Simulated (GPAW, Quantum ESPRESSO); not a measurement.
# Core-hole calculation of the C K edge in TaC (Fm-3m), part 3 of 5

Do two independent programs agree on the C K edge of TaC (Fm-3m)? The same cell and functional are run with XSpectra and with GPAW.

Quantum ESPRESSO 7.5 and GPAW 26.7.0; core-hole supercells, plane-wave PAW LDA.

So far. Step 2 (The field without a hole (Quantum ESPRESSO)): The mesh shows no gap, so the system is treated as a metal and the core electron is put at the Fermi level (neutral cell). Step 3 (Spectrum without a core hole, C atom 2 (Quantum …): Main maxima below 24 eV (height): 3.6 eV (1.34), 6.4 eV (0.86), 8.4 eV (1.19), 10.0 eV (1.94), 12.7 eV (2.11) and 16.7 eV (0.86).

The database entry behind the starting cell differs from later determinations by our own check (0.1 to 0.3 % short, probably kX units), so it need not match the best structure at ambient conditions.

## Step 8: Spectrum with XCH, C atom 2 (Quantum ESPRESSO)

Level of this step: X-ray absorption near-edge structure, plane-wave PAW LDA, one-electron final states by a Lanczos continued fraction (Quantum ESPRESSO).

The Lanczos recursion gives the spectrum without computing empty bands; each polarisation needs a run of its own on the full k mesh. xe0 is set between filled and empty states, and states below it are cut, here at the Fermi level, which holds the excited electron. The file of filecore holds the core orbital, taken from the hole-free data set.

Contents of xspectra.in:

```
&input_xspectra
   calculation='xanes_dipole', edge='K'
   prefix='x', outdir='tmp', xiabs=2, xe0=19.7591
   xonly_plot=.false., x_save_file='xanes.sav'
   xniter=3000, xcheck_conv=20, xerror=0.005
   xcoordcrys=.false., xepsilon(1)=1, xepsilon(2)=0, xepsilon(3)=0
/
&plot
   xnepoint=413, xemin=-10, xemax=45, terminator=.true., cut_occ_states=.true.
   xgamma=0.4
/
&pseudos
   filecore='../C.wfc'
/
&cut_occ
   cut_desmooth=0.1, cut_stepl=0.05, cut_stepu=0.05, cut_ierror=1e-5
/
5 5 5 0 0 0
```

Launch:

```
$ OMP_NUM_THREADS=1 mpirun --oversubscribe --bind-to none -np 4 xspectra.x -nk 4 -in xspectra.in > xspectra.out
```

Numbers of over 12 decimals in the logs are rounded to 6 here.

Output:

```text
     [... banner and references ...]
Reading input_file

     calculation: xanes_dipole

     xepsilon  [cartesian coordinates]:   1.000000   0.000000   0.000000

     xonly_plot: FALSE
        => complete calculation: Lanczos + spectrum plot

     filecore (core-wavefunction file): ../C.wfc

     main plot parameters:
        cut_occ_states: TRUE
        gamma_mode:  constant
        -> using xgamma [eV]:  0.40
        xemin [eV]: -10.00
        xemax [eV]:  45.00
        xnepoint:  413
        xe0 [eV]:  19.759100 (energy zero read in input file)

     WARNING: variable ef_r is obsolete

                      Reading SCF save directory: x.save

     tmp/x.save/

     Exchange-correlation= PZ
                           (   1   1   0   0   0   0   0)

     G-vector sticks info

                           Getting the Fermi energy

     From SCF save directory:
        ehomo [eV]:   20.1188 (highest occupied level)
        elumo [eV]:   20.1259 (lowest occupied level)
        ef    [eV]:   20.1188

     -> ef (in eV) will be written in x_save_file

                           Energy zero of the spectrum

     -> ef will NOT be used as energy zero of the spectrum
       (because xe0 read in input file)

     G-vector sticks info

     bravais-lattice index     =            0
     lattice parameter (alat)  =      13.2843  a.u.
     unit-cell volume          =    1927.4732 (a.u.)^3
     number of atoms/cell      =           26
     number of atomic types    =            3
     number of electrons       =       222.00
     number of Kohn-Sham states=          137
     kinetic-energy cutoff     =      43.0000  Ry
     charge density cutoff     =     400.0000  Ry
     Exchange-correlation= PZ
                           (   1   1   0   0   0   0   0)

     celldm(1)=  13.284289  celldm(2)=   0.000000  celldm(3)=   0.000000
     celldm(4)=   0.000000  celldm(5)=   0.000000  celldm(6)=   0.000000

     crystal axes: (cart. coord. in units of alat)
               a(1) = (  -0.316228   0.948683   0.000000 )
               a(2) = (   0.948683   0.000000   0.316228 )
               a(3) = (   0.000000  -0.316228  -0.948683 )

     reciprocal axes: (cart. coord. in units 2 pi/alat)
               b(1) = (  0.121626  1.094635 -0.364878 )
               b(2) = (  1.094635  0.364878 -0.121626 )
               b(3) = (  0.364878  0.121626 -1.094635 )

     PseudoPot. #1 for Ta:     Pseudo is Projector augmented-wave + core cor, Zval = 13.0

     ../pp/C.lda-n-kjpaw-1sch.UPF
     Pseudo is Projector augmented-wave + core cor, Zval =  5.0
     Shape of augmentation charge: PSQ
     Using radial grid of 1073 points,  4 beta functions with:
                l(1) =   0
                l(2) =   0
                l(3) =   1
                l(4) =   1
     Q(r) pseudized with 0 coefficients

     ../pp/C.lda-n-kjpaw.UPF
     Pseudo is Projector augmented-wave + core cor, Zval =  4.0
     Shape of augmentation charge: PSQ
     Using radial grid of 1073 points,  4 beta functions with:
                l(1) =   0
                l(2) =   0
                l(3) =   1
                l(4) =   1
     Q(r) pseudized with 0 coefficients

     atomic species   valence    mass     pseudopotential
     Ta               13.00     1.00000     Ta( 1.00)
     C0                5.00     1.00000     C ( 1.00)
     C                 4.00     1.00000     C ( 1.00)

     No symmetry found

   Cartesian axes

     site n.     atom                  positions (alat units)
         1        Ta     tau(   1) = (   0.0000000   0.0000000   0.0000000  )
         2        Ta     tau(   2) = (   0.3162278   0.3162278   0.0000000  )
         3        Ta     tau(   3) = (   0.3162278  -0.0000000  -0.3162278  )
         4        Ta     tau(   4) = (  -0.0000000   0.3162278  -0.3162278  )
         5        Ta     tau(   5) = (   0.6324555   0.6324555  -0.0000000  )
[...]
11        Ta     tau(  11) = (   0.6324555   0.0000000  -0.6324555  )
[...]
26        C      tau(  26) = (   0.6324555  -0.0000000  -0.3162278  )

     number of k points=   125  Marzari-Vanderbilt smearing, width (Ry)=  0.0150

     Number of k-points >= 100: set verbosity='high' to print them.

     Dense  grid:   260365 G-vectors     FFT dimensions: (  90,  90,  90)

     Smooth grid:    73383 G-vectors     FFT dimensions: (  60,  60,  60)

     The potential is recalculated from file :
     tmp/x.save/charge-density

     Starting wfcs are  182 atomic wfcs
     Checking if some PAW data can be deallocated...

               Reading core wavefunction file for the absorbing atom

     ../C.wfc successfully read

                              Attributing the PAW radii
                     for the absorbing atom [units: Bohr radius]

        PAW proj 1: r_paw(l= 0)= 1.80  (1.5*r_cut)
        PAW proj 2: r_paw(l= 0)= 1.80  (1.5*r_cut)
        PAW proj 3: r_paw(l= 1)= 2.10  (1.5*r_cut)
        PAW proj 4: r_paw(l= 1)= 2.10  (1.5*r_cut)

        NB: The calculation will not necessary use all these r_paw values.
            - For a edge in the electric-dipole approximation,
              only the r_paw(l=1) values are used.
            - For a K edge in the electric-quadrupole approximation,
              only the r_paw(l=2) values are used.

            - For a L2 or L3 edge in the electric-quadrupole approximation,

              all projectors (s, p and d) are used.

     init_gipaw_1: projectors nearly linearly dependent:
     ntyp =  1, l/n1/n2 =  1 2 1  0.99580363
     init_gipaw_1: projectors nearly linearly dependent:
     ntyp =  1, l/n1/n2 =  2 2 1  0.99539030
     init_gipaw_1: projectors nearly linearly dependent:
     ntyp =  3, l/n1/n2 =  1 2 1  0.99384611

                          Starting XANES calculation
                     in the electric dipole approximation

     Method of calculation based on the Lanczos recursion algorithm
        - STEP 1: Construction of a kpoint-dependent Lanczos basis,
          in which the Hamiltonian is tridiagonal (each 'iter'
          corresponds to the calculation of one more Lanczos vector)
        - STEP 2: Calculation of the cross-section as a continued fraction
          averaged over the k-points.

     ... Begin STEP 1 ...

        Radial transition matrix element(s) used in the calculation of the
        initial vector of the Lanczos basis (|tilde{phi}_abs> normalized)
        | For PAW proj. (l=1) #1: radial matrix element =   0.223614813
        | For PAW proj. (l=1) #2: radial matrix element =   0.258003909

NB: the    32 k-point are not all listed below because npool=  4
        |-------------------------------------------------------------
        ! k-point #     1:  ( 0.0000,  0.0000, -0.0000),  0.0160,   1
        |-------------------------------------------------------------
 okvan= T
        |   Norm of the initial Lanczos vector: 0.17318172E+00
        |   Estimated error at iter     20:   1.00698521
        |   Estimated error at iter     40:   0.43565782
        |   Estimated error at iter     60:   0.39416283
        |   Estimated error at iter     80:   0.38918118
        |   Estimated error at iter    100:   0.25611457
[...]
!   => CONVERGED at iter    480 with error=  0.00179848
        |-------------------------------------------------------------
        ! k-point #     2:  ( 0.0730,  0.0243, -0.2189),  0.0160,   1
        |-------------------------------------------------------------
 okvan= T
        |   Norm of the initial Lanczos vector: 0.17317037E+00
[...]
!   => CONVERGED at iter    560 with error=  0.00405233
        |-------------------------------------------------------------
     [... 29 further k-points ...]
        ! k-point #    32:  ( 0.3162,  0.3162, -0.3162),  0.0160,   1
        |-------------------------------------------------------------
 okvan= T
        |   Norm of the initial Lanczos vector: 0.17317777E+00
[...]
|   Estimated error at iter    460:   0.00532691
        |   Estimated error at iter    480:   0.00774174
        |   Estimated error at iter    500:   0.00606802
        !   => CONVERGED at iter    520 with error=  0.00316439

     Results of STEP 1 successfully written in x_save_file
     x_save_file name:
     ->  xanes.sav
     x_save_file version:  2

     ... End STEP 1 ...

     ... Begin STEP 2 ...

     The spectrum is calculated using the following parameters:
        xe0 [eV]:   19.7591
        the occupied states are elimintate from the spectrum
        xemin [eV]: -10.00
        xemax [eV]:  45.00
        xnepoint:  413
        constant broadening parameter [eV]:    0.400
        Core level energy [eV]:  -284.2
         (from electron binding energy of neutral atoms in X-ray data booklet)

     Cross-section successfully written in xanes.dat

     ... End STEP 2 ...

                                END JOB XSpectra
```

The job ended after 6.3 min (4 MPI ranks of Arm Neoverse V1, shared host; peak memory 0.3 GiB).

The C K spectrum, C atom 2, excited-electron core hole (neutral cell) (energy from the energy zero of the input (xe0, at the border of filled and empty states); intensity scaled to a mean of 1 over the first 20 eV; the points at xe0, where the cut of filled states can leave a spike, are interpolated):

```
E (eV)  intensity
  -2.0       0.07
  -1.5       0.09
  -1.0       0.13
  -0.5       0.23
   0.0       0.53
   0.5       0.85
   1.0       1.08
   1.5       1.22
   2.0       1.36
   2.5       1.51
   3.0       1.56
   3.5       1.36
   4.0       1.06
   4.5       0.87
   5.0       0.88
   5.5       0.88
   6.0       0.96
   6.5       1.22
   7.0       1.39
   7.5       1.47
   8.0       1.51
   8.5       1.75
   9.0       1.84
   9.5       1.91
  10.0       1.57
  10.5       1.36
  11.0       1.39
  11.5       1.75
  12.0       1.51
  12.5       1.12
  13.0       0.88
  13.5       0.72
  14.0       0.60
  14.5       0.47
  15.0       0.44
  15.5       0.46
  16.0       0.52
  16.5       0.56
  17.0       0.43
  17.5       0.32
  18.0       0.21
  18.5       0.16
  19.0       0.17
  19.5       0.23
  20.0       0.33
  20.5       0.43
  21.0       0.40
  21.5       0.33
  22.0       0.27
  22.5       0.26
  23.0       0.26
  23.5       0.31
  24.0       0.50
  24.5       0.78
  25.0       0.75
  25.5       0.51
  26.0       0.44
  26.5       0.55
  27.0       0.79
  27.5       1.12
  28.0       1.17
  28.5       1.22
  29.0       1.49
  29.5       1.41
  30.0       1.18
  30.5       0.94
  31.0       0.67
  31.5       0.50
  32.0       0.47
```

Main maxima below 24 eV (height): 3.1 eV (1.56), 9.4 eV (1.93), 11.6 eV (1.79), 16.4 eV (0.57) and 20.6 eV (0.43). 

The total-energy difference is 286.15 eV. One term is added: -6.67 eV, since the hole is spin-paired here and a spin-polarised one costs that much less in the free atom (computed apart). The photon energy is then 279.48 eV. The functional leaves an error in such absolute values: in the free atom LDA prices this hole 2.9 eV below PBE (computed apart), and PBE is itself good to a few eV.

## Step 9: Another broadening

The final state's lifetime shortens with energy, so measured features broaden above the edge; the saved Lanczos coefficients are redrawn with a width that grows.

Contents of xspectra_plot.in:

```
&input_xspectra
   calculation='xanes_dipole', edge='K'
   prefix='x', outdir='tmp', xiabs=2, xe0=19.7591
   xonly_plot=.true., x_save_file='xanes.sav'
   xniter=3000, xcheck_conv=20, xerror=0.005
   xcoordcrys=.false., xepsilon(1)=1, xepsilon(2)=0, xepsilon(3)=0
/
&plot
   xnepoint=413, xemin=-10, xemax=45, terminator=.true., cut_occ_states=.true.
   gamma_mode='variable', gamma_energy(1)=4, gamma_energy(2)=25, gamma_value(1)=0.3, gamma_value(2)=2.5
/
&pseudos
   filecore='../C.wfc'
/
&cut_occ
   cut_desmooth=0.1, cut_stepl=0.05, cut_stepu=0.05, cut_ierror=1e-5
/
5 5 5 0 0 0
```

Launch:

```
$ OMP_NUM_THREADS=1 xspectra.x -in xspectra_plot.in > xspectra_plot.out
```

Output:

```text
     [... banner and references ...]
Reading input_file
     -------------------------------------------------------------------------

     calculation: xanes_dipole

     xonly_plot: TRUE
        => only the spectrum plot

     main plot parameters:
        cut_occ_states: TRUE
        gamma_mode:  variable
        -> first, constant up to point ( 4.00, 0.30) [eV]
        -> then, linear up to point (25.00, 2.50) [eV]
        -> finally, constant up to xemax
        xemin [eV]: -10.00
        xemax [eV]:  45.00
        xnepoint:  413
[...]
xemin [eV]: -10.00
        xemax [eV]:  45.00
        xnepoint:  413
        energy-dependent broadening parameter:
         -> first, constant up to point ( 4.00, 0.30) [eV]
         -> then, linear up to point (25.00, 2.50) [eV]
         -> finally, constant up to xemax
        Core level energy [eV]:  -284.2
         (from electron binding energy of neutral atoms in X-ray data booklet)

     Cross-section successfully written in xanes.dat

     -------------------------------------------------------------------------
                                END JOB XSpectra
     -------------------------------------------------------------------------
[key lines of the parts left out:]
Fermi level [eV]:  20.1188
```

It took 2.2 s on 1 MPI rank; peak memory 0.05 GiB.

With a Lorentzian half width 0.3 eV up to 4 eV, rising linearly to 2.5 eV at 25 eV, the maxima are 3.1 eV (1.64) and 9.1 eV (1.64).

## Step 10: Ground state of the crystal (GPAW)

The second program starts from its own ground state, on the same cell and functional.

Contents of scf.py:

```python
import numpy as np
from ase import Atoms
from ase.parallel import parprint, paropen
from gpaw import GPAW, PW, FermiDirac, Mixer, MixerDif, setup_paths
from gpaw.test import gen
setup_paths.insert(0, '.')
gen('C', name='nch1s', xcname='LDA', corehole=(1, 0, 0), write_xml=True)
from gpaw.mpi import world
world.barrier()

atoms = Atoms('TaC',
    cell=[[0, 2.223, 2.223],
     [2.223, 0, 2.223],
     [2.223, 2.223, 0]],
    scaled_positions=[[0, 0, 0],
     [0.5, 0.5, 0.5]],
    pbc=True)
atoms.calc = calc = GPAW(legacy_gpaw=True, mode=PW(500, force_complex_dtype=True), xc='LDA', setups={1: 'nch1s'},
    kpts={'size': (10, 10, 10), 'gamma': True}, occupations=FermiDirac(0.05),
    charge=0, mixer=Mixer(0.1, 5, 50), maxiter=150,
    convergence={'density': 0.0001, 'eigenstates': 1e-6}, txt='scf.txt')
energy = atoms.get_potential_energy() + calc.get_reference_energy()
ef = calc.get_fermi_level()
out = dict(energy=energy, fermi=ef, forces=atoms.get_forces().tolist())
parprint(f'all-electron energy {energy:.4f} eV, Fermi level {ef:.4f} eV')
ev = np.array([[calc.get_eigenvalues(k, s) for k in range(len(calc.get_ibz_k_points()))] for s in range(calc.get_number_of_spins())])
out['homo'], out['lumo'], out['counts'] = ev[ev < ef].max(), ev[ev > ef].min(), sorted(set((ev < ef).sum((0, 2)).tolist()))
out['filled'] = (ev[:, 0] < ef).sum(1).tolist()
import json
with paropen('out.json', 'w') as f:
    json.dump(out, f)
```

Launch:

```
$ OMP_NUM_THREADS=1 mpirun -n 4 gpaw python scf.py
```

Output:

```text
Input parameters:
  convergence: {density: 0.0001,
                eigenstates: 1e-06}
  kpts: {gamma: True,
         size: (10, 10, 10)}
  maxiter: 150
  mixer: {backend: pulay,
          beta: 0.1,
          method: separate,
          nmaxold: 5,
          weight: 50}
  mode: {ecut: 500.0,
         force_complex_dtype: True,
         name: pw}
  occupations: {fixmagmom: False,
                name: fermi-dirac,
[...]
2s(2) :    -0.501207     1.045313
*s    :     0.498793
2p(2) :    -0.198967     0.954320
*p    :     0.801033
*d    :     0.000000
--------------------------------

Diagonalizing with gridspacing h=0.050

state   all-electron     PAW
-------------------------------
2s:      -0.501207    -0.501829
2p:      -0.198967    -0.199729
*d:                    0.045938
*f:                    0.074849
-------------------------------
all-electron energy -424963.5847 eV, Fermi level 13.8013 eV
[key lines of the parts left out:]
Converged after 11 iterations.
Dipole moment: (-0.000000, -0.000000, -0.000000) |e|*Ang
Free energy:    -22.463749
Fermi level: 13.80129
```

The mesh shows no gap, so the system is treated as a metal and the core electron is put at the Fermi level (neutral cell).

(Part 3 of 5 ends here.)

[Banner, clock and machine lines of the logs are left out without a mark of their own.]

[Logs are printed without paths, hosts, clocks, repeated set-up lines and the standing remarks that a program may print on its own settings, such as how far it seeks lower states.]

[Hosts, paths, dates, database ids (printed as entryN), source tags and the programs' standing remarks are cut or masked in the printed files.]

[Lists of maxima count a maximum above −3 eV only where it reaches 4 % of the highest in the window and stands out from its surroundings by 2 % of it (1.5 % where it reaches 55 %); shoulders and weaker maxima are passed over, and of the rest the first, up to two pre-edge ones and the few strongest are named.]
